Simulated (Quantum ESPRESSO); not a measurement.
## CoTe2 (Mattagamite): energy over the lowest, no spin polarisation against volume, fitted and tested on a withheld row

The database entry behind the starting cell is an old determination (1938), so it need not match the best structure at ambient conditions.

System: CoTe2 (Mattagamite), 2 Co and 4 Te in the cell, space group Pnnm. From the study “How volume moves the moments of CoTe2 (Mattagamite)”.

Method: PBE with U = 3.5 eV on Co d; plane waves with GBRV 1.5 PBE potentials (Quantum ESPRESSO 7.5). Settings shared by all rows: cutoff 544.23 eV, 6×6×6 k-mesh, fermi-dirac occupations, smearing width 0.05 eV.

Computed values, one withheld:

```
volume (factor)  energy over the lowest, no spin polarisation (meV an atom)
           0.92                                                      236.46
           0.96                                                           ?
              1                                                      157.37
           1.04                                                      151.80
           1.08                                                      162.71
```

What energy over the lowest, no spin polarisation should the row at volume = 0.96 factor hold? Fit a suitable law to the other rows.

**Law.** Energy against volume follows the Birch–Murnaghan form, which is a polynomial in the Eulerian strain: second order (which fixes B′ at 4), a parabola in t = (V/1)^(−2/3) − 1. In symbols, E = c0 + c1 t + c2 t², with energy over the lowest, no spin polarisation in meV an atom.

**Fit.** Least squares on 4 rows gives c0 = 157.523, c1 = 587.995 and c2 = 13865.3.

```
volume (factor)          t  computed      fit  computed − fit
           0.92   0.057162    236.46  236.438           0.022
              1          0    157.37  157.523          -0.153
           1.04  -0.025808    151.80  151.583           0.217
           1.08  -0.050013    162.71  162.797          -0.087
```

The slope vanishes at t = -0.0212, so the minimum lies at V = 1 × (1 + t)^(−3/2) = 1.033. That is the minimum of this magnetic state alone.

Shape and fractional positions are held, so this modulus can lie above that of a cell free to relax.

**Prediction.** At volume = 0.96 factor, t = 0.027588, so the law predicts 184.298 meV an atom. The computed value is 183.74 meV an atom, 0.558 below the prediction. The row lies between fitted rows, so this is an interpolation.

Wall times in the study that this comes from, which may hold more runs than are used here (Quantum ESPRESSO's pw.x, SCF, CoTe2, 6 atoms, k-mesh 6×6×6, cutoff 544.2 eV), all on 2 MPI ranks of Intel Xeon 6975P-C (Granite Rapids), shared host:

| level | runs | wall time |
| --- | --- | --- |
| PBE+U, spin-polarised | 10 | 2.8 to 5.5 min each |
| PBE+U | 5 | 86 s to 2.2 min each |

[Logs and program files are shortened in this print: banners, set-up blocks, solver, clock and traceback lines can be left out without a mark of their own.]

[Logs are printed without paths, hosts, clocks, repeated set-up lines and the standing remarks that a program may print on its own settings, such as how far it seeks lower states.]

[Hosts, paths, dates, database ids (printed as entryN), source tags and the programs' standing remarks are cut or masked in the printed files.]

[Where a cell is said to come from a database of computed structures, the database is the Materials Project.]
